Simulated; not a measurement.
## In2Se3 (layers cut from the bulk crystal): the gap up the ladder of methods

Wanted: a ladder of band gaps for In2Se3 (layers cut from the bulk crystal), from density functionals to G0W0.

Method: density functionals, hybrids and G0W0, plane waves, PAW.

Report form: the programs' logs are mostly left out.

**1. The starting structure**

The cell holds 5 atoms: 3 Se and 2 In. Cell: a = 3.901 Å, b = 3.902 Å, c = 36.000 Å, α = 90.0°, β = 90.0°, γ = 120.0°. It derives from In2Se3. Vacuum lies along c.

The structure was relaxed with PBEsol-D3(BJ). The runs that relaxed it are not among those shown. The Coulomb interaction is cut off across the vacuum.

The logs state that the PAW files were generated under PBE.

**2. PBEsol on the 6×6×1 mesh**

Levels along a band path and on the mesh show where this functional puts the band edges.

This step: DFT, PBEsol, plane waves, PAW; PAW set soft_1.

input.yaml reads:

```yaml
crystal:
  lattice:
    - [3.9010316537, 0.0005764493, 0.0]
    - [-1.9515920352, 3.3786674895, 0.0]
    - [0.0, 0.0, 36.0]
  atoms:
    - { symbol: Se, position: [0.3357286195, 0.6691266763, 0.4114452661] }
    - { symbol: In, position: [0.6689993375, 0.3357468449, 0.4490245448] }
    - { symbol: Se, position: [0.002670878, 0.002662688, 0.5] }
    - { symbol: In, position: [0.3363424185, 0.6695785311, 0.5509754552] }
    - { symbol: Se, position: [0.6696131365, 0.3361986997, 0.5885547339] }
  periodic: [true, true, false]
kpoints:
  mp_grid: { grid: [6, 6, 1] }
  band_path:
    path:
      - [0, 0, 0]
      - [0.5, 0, 0]
      - [0.3333333333333, 0.3333333333333, 0]
      - [0, 0, 0]
    npoints: 10
hamiltonian:
  xc: pbesol
  pseudopotentials: { kind: paw, paw: { folder: soft_1 }, xc_functional: pbe }
scf:
  occupations: { method: fermi_dirac, width: 0.02 }
  n_extra_bands: 5
output:
  eigenvalues: true
  write_density: true
  write_potential: true
  elf: true
  volumetric_format: npy
```

On the command line:

```console
dft run input.yaml --threads 4 --pin off --max-ram 17510MiB --backend cpu --events-out ev --progress --plain --runs-dir out
```

It took 13 s on 4 threads of Arm Neoverse V1, shared host; peak memory 1.1 GiB.

Numbers from this step:

```yaml
filled_bands: 37
gap: 0.3674 eV
valence_top_at: k = (0.100, 0.000, 0.000)
conduction_bottom_at: M
least_direct_gap: 0.6280 eV
cell_height: 36 Å
thickness_between_outer_atoms: 6.376 Å
ionisation_potential_top_face: 6.122 eV
electron_affinity_top_face: 5.755 eV
```

Over mesh and path the gap is 0.367 eV, from k = (0.100, 0.000, 0.000) to k = (0.500, 0.000, 0.000). The least direct gap found is 0.628 eV, at k = (0.500, 0.000, 0.000). The program's warnings for this run: xc potential rough in thin density.

**3. PBEsol+SOC on the 6×6×1 mesh**

This run has two-component orbitals with spin-orbit coupling.

This step: DFT, PBEsol with spin-orbit coupling, plane waves, PAW; PAW set soft_1.

input.yaml: that of step 2 with these lines changed.

```diff
@@ -16,18 +16,17 @@
     path:
-      - [0, 0, 0]
-      - [0.5, 0, 0]
-      - [0.3333333333333, 0.3333333333333, 0]
-      - [0, 0, 0]
-    npoints: 10
+      - [0.0, 0.0, 0.0]
+      - [0.5, 0.0, 0.0]
+      - [0.3333333333, 0.3333333333, 0.0]
+      - [0.1, 0.0, 0.0]
+    npoints: 1
 hamiltonian:
   xc: pbesol
-  pseudopotentials: { kind: paw, paw: { folder: soft_1 }, xc_functional: pbe }
+  pseudopotentials: { kind: paw_fr, paw: { folder: soft_1 }, xc_functional: pbe }
 scf:
   occupations: { method: fermi_dirac, width: 0.02 }
-  n_extra_bands: 5
+  n_extra_bands: 10
+magnetization:
+  noncollinear: true
+  spin_orbit: true
 output:
   eigenvalues: true
-  write_density: true
-  write_potential: true
-  elf: true
-  volumetric_format: npy
```

Run time: 80 s. Hardware: 4 threads; peak memory 2.8 GiB; 5.2 min of CPU time.

This step gave:

- gap: 0.2611 eV
- valence top at: Γ
- conduction bottom at: M
- least direct gap: 0.5587 eV
- cell height: 36 Å
- thickness between outer atoms: 6.376 Å
- ionisation potential (top face): 6.007 eV
- electron affinity (top face): 5.746 eV

Over mesh and listed points the gap is 0.261 eV, from k = Γ to k = (0.500, 0.000, 0.000). The least direct gap found is 0.559 eV, at k = (0.500, 0.000, 0.000). PBEsol+SOC against PBEsol: 0.261 − 0.367 = −0.106 eV. Mesh, set of files and cutoff are the same, but the valence top lies at another k point, so this need not be the shift of one pair of states. The spin-orbit run sees mesh and listed points alone, so its gap is an upper bound: the coupling can move an edge off these points, and the change over the zone, its sign included where it is small, is not known.

**4. HSE06 on the 3×3×1 mesh**

HSE06 mixes in a quarter of exact exchange at short range.

This step: DFT, HSE06, plane waves, PAW; PAW set soft_1.

input.yaml, the sections that differ from step 3:

```yaml
kpoints:
  mp_grid: { grid: [3, 3, 1] }
  band_path:
    path:
      - [0.0, 0.0, 0.0]
      - [0.5, 0.0, 0.0]
      - [0.3333333333, 0.3333333333, 0.0]
      - [0.1, 0.0, 0.0]
    npoints: 1
hamiltonian:
  xc: hse06
  pseudopotentials: { kind: paw, paw: { folder: soft_1 } }
scf:
  occupations: { method: fixed }
  n_extra_bands: 5
# crystal, output: as in step 3
# magnetization: removed
```

The job ended after 2.5 min (4 threads; peak memory 5.1 GiB; 9.2 min of CPU time).

This step gave:

```yaml
gap: 1.056 eV
valence_top_at: k = (0.100, 0.000, 0.000)
conduction_bottom_at: M
least_direct_gap: 1.329 eV
ionisation_potential_top_face: 6.662 eV
electron_affinity_top_face: 5.606 eV
exact_exchange_fraction: 0.25
```

Over mesh and listed points the gap is 1.056 eV, from k = (0.100, 0.000, 0.000) to k = (0.500, 0.000, 0.000). The least direct gap found is 1.329 eV, at k = (0.500, 0.000, 0.000). On the 3×3×1 mesh alone the same run gives 1.841 eV, so that mesh misses an edge of HSE06: 1.841 − 1.056 = +0.785 eV. HSE06 against PBEsol: 1.056 − 0.367 = +0.689 eV. The runs also differ in mesh (6×6×1 and 3×3×1), so how much of this comes from the functional alone is not known.

**5. G0W0@PBEsol, 6×6×1 mesh, 380 empty bands, screening to 50 eV, PAW set soft_1 files**

G0W0 replaces the xc potential by a self-energy built once from the orbitals of the start. Levels are corrected in the window of bands that the input names, at points of the mesh.

This step: G0W0 on PBEsol, plane waves, PAW; PAW set soft_1.

input.yaml: that of step 4 with these lines changed.

```diff
@@ -13,17 +13,14 @@
 kpoints:
-  mp_grid: { grid: [3, 3, 1] }
-  band_path:
-    path:
-      - [0.0, 0.0, 0.0]
-      - [0.5, 0.0, 0.0]
-      - [0.3333333333, 0.3333333333, 0.0]
-      - [0.1, 0.0, 0.0]
-    npoints: 1
+  mp_grid: { grid: [6, 6, 1] }
 hamiltonian:
-  xc: hse06
-  pseudopotentials: { kind: paw, paw: { folder: soft_1 } }
+  xc: pbesol
+  pseudopotentials: { kind: paw, paw: { folder: soft_1 }, xc_functional: pbe }
 scf:
   occupations: { method: fixed }
-  n_extra_bands: 5
-output:
-  eigenvalues: true
+  convergence: { dr2_threshold: 1.0e-10 }
+gw:
+  n_empty_bands: 380
+  ecut_chi: 50.0
+  qp_bands: [v2, c2]
+  qp_kpoints: band_edges
+  screening: { model: contour_deformation }
```

Elapsed: 15 min, on 4 threads; peak memory 3.7 GiB.

This step gave:

| Property | Result |
| --- | --- |
| bands summed | 417 |
| plane waves in the screening matrix | 365 |
| G0W0 gap over the corrected points | 0.9287 eV |
| k of the valence top | 0, 0.1667, 0 |
| k of the conduction bottom | -0.5, 0, 0 |
| starting gap on the mesh | 0.3765 eV |
| Z at the valence top | 0.6833 |
| Z at the conduction bottom | 0.7043 |
| least direct G0W0 gap over the corrected points | 1.203 eV |

Over all 20 irreducible mesh points the G0W0 gap is 0.929 eV, from k = (0.000, 0.167, 0.000) to k = (-0.500, 0.000, 0.000). The PBEsol gap of this run on the mesh is 0.376 eV. The two states that bound the G0W0 gap lie that far apart at the start, so the correction of the gap is 0.929 − 0.376 = +0.553 eV. The program marks 34 of the 80 corrected levels as in doubt (Σc rises, energies apart), neither edge state among them.

**6. The ladder**

Each gap is the least one over the points named; times are wall times on shared hosts, not benchmarks. A G0W0 time includes the run's own self-consistent start. Runs with listed points see these and the mesh alone, so an edge that moves elsewhere is missed. Rows marked * are further runs, not shown as steps, whose inputs differ from the G0W0 step on the same start in the columns given; solver thresholds can differ too. Rows marked ? have an edge level that the program doubts. Symmetry makes (0.500, 0.000, 0.000) and (-0.500, 0.000, 0.000) one point.

```tsv
level	mesh	files, cutoff	bands summed, screening	points	gap (eV)	valence top	conduction bottom	least direct gap (eV)	time
PBEsol	6×6×1	soft_1 PAW, 420 eV	-	mesh and path	0.367	(0.100, 0.000, 0.000)	(0.500, 0.000, 0.000)	0.628	13 s
PBEsol+SOC	6×6×1	soft_1 PAW, 420 eV	-	mesh and listed points	0.261	Γ	(0.500, 0.000, 0.000)	0.559	80 s
HSE06	3×3×1	soft_1 PAW, 420 eV	-	mesh and listed points	1.056	(0.100, 0.000, 0.000)	(0.500, 0.000, 0.000)	1.329	2.5 min
G0W0@PBEsol*?	6×6×1	soft_1 PAW, 420 eV	196, 28 eV	all 20 irreducible mesh points	0.911	(0.000, 0.167, 0.000)	(-0.500, 0.000, 0.000)	1.200	4.9 min
G0W0@PBEsol	6×6×1	soft_1 PAW, 420 eV	417, 50 eV	all 20 irreducible mesh points	0.929	(0.000, 0.167, 0.000)	(-0.500, 0.000, 0.000)	1.203	15 min
```

**7. Outcome**

* PBEsol, over mesh and path: 0.367 eV
* PBEsol+SOC, over mesh and listed points: 0.261 eV
* HSE06, over mesh and listed points: 1.056 eV
* G0W0@PBEsol (417 bands, 6×6×1), over all 20 irreducible mesh points: 0.929 eV
* known limits: finite bands, screening cutoff and k mesh; no spin-orbit coupling in G0W0; d shells not analysed; screening cutoff under 40 eV in some runs

What this shows: The rows run from 0.261 eV (PBEsol+SOC) to 1.056 eV (HSE06). They differ in mesh, bands and screening cutoff of G0W0 and the points over which the gap was sought as well as in level, so only pairs that share these are like for like. No two rows share mesh, files, cutoffs and edge points. G0W0@PBEsol (417 bands, 6×6×1) moves the gap of its own start on the mesh by 0.929 − 0.376 = +0.553 eV, between the same two levels. Over mesh and path, PBEsol puts the valence top at k = (0.100, 0.000, 0.000), where no G0W0 correction was computed. The G0W0 gap over the whole zone is therefore not known from this run; at its settings it can only be equal to or under the 0.929 eV found, and no correction is carried over from another point. For the start itself the gap is 0.367 eV over mesh and path and 0.376 eV on the mesh of the G0W0 run. What spin-orbit coupling does to the G0W0 levels was not computed, so no sum with the G0W0 gap is formed. For G0W0@PBEsol: from 196 bands and 28 eV to 417 bands and 50 eV the gap moves by 0.929 − 0.911 = +0.018 eV; bands and screening cutoff rise together, so their parts are not told apart. Two runs can't test a law of convergence, so the limit is not known. For G0W0@PBEsol (417 bands, 6×6×1): the program marks 34 of the 80 corrected levels as in doubt (Σc rises, energies apart), neither edge state among them. The G0W0 runs are scalar-relativistic. One-shot GW is known to converge slowly in bands for compounds with shallow d shells. The cell holds In; the filling of the d shell and its place against the gap were not analysed here. No pair of G0W0 runs that differ in the mesh alone is shown (6×6×1 is a supercell whose nearest images lie 23 Å apart), so the error from the mesh is not known here. G0W0 is shown with one set of atomic data (soft_1 PAW), so the error from the files is not known here. A screening cutoff under 40 eV is crude: G0W0@PBEsol with 196 bands at 28 eV. Failed or unusable runs of this series, left out of the table: G0W0@HSE06 (6×6×1 mesh, soft_1 PAW files, 420 eV, 177 empty bands) reached its time limit after 15 min.

[Paths, hosts, dates, memory and timing lines, banners, echoed tables and standing remarks are left out of the program output.]

[Logs are printed without paths, hosts, clocks, repeated set-up lines and the standing remarks that a program may print on its own settings, such as how far it seeks lower states.]

[Runs of the session that timed out or met a known fault of the program may be left out.]

[Cells called generated may have been cut or substituted from an entry of the Crystallography Open Database or the Materials Project.]

[Hosts, paths, dates, database ids (printed as entryN), source tags and the programs' standing remarks are cut or masked in the printed files.]
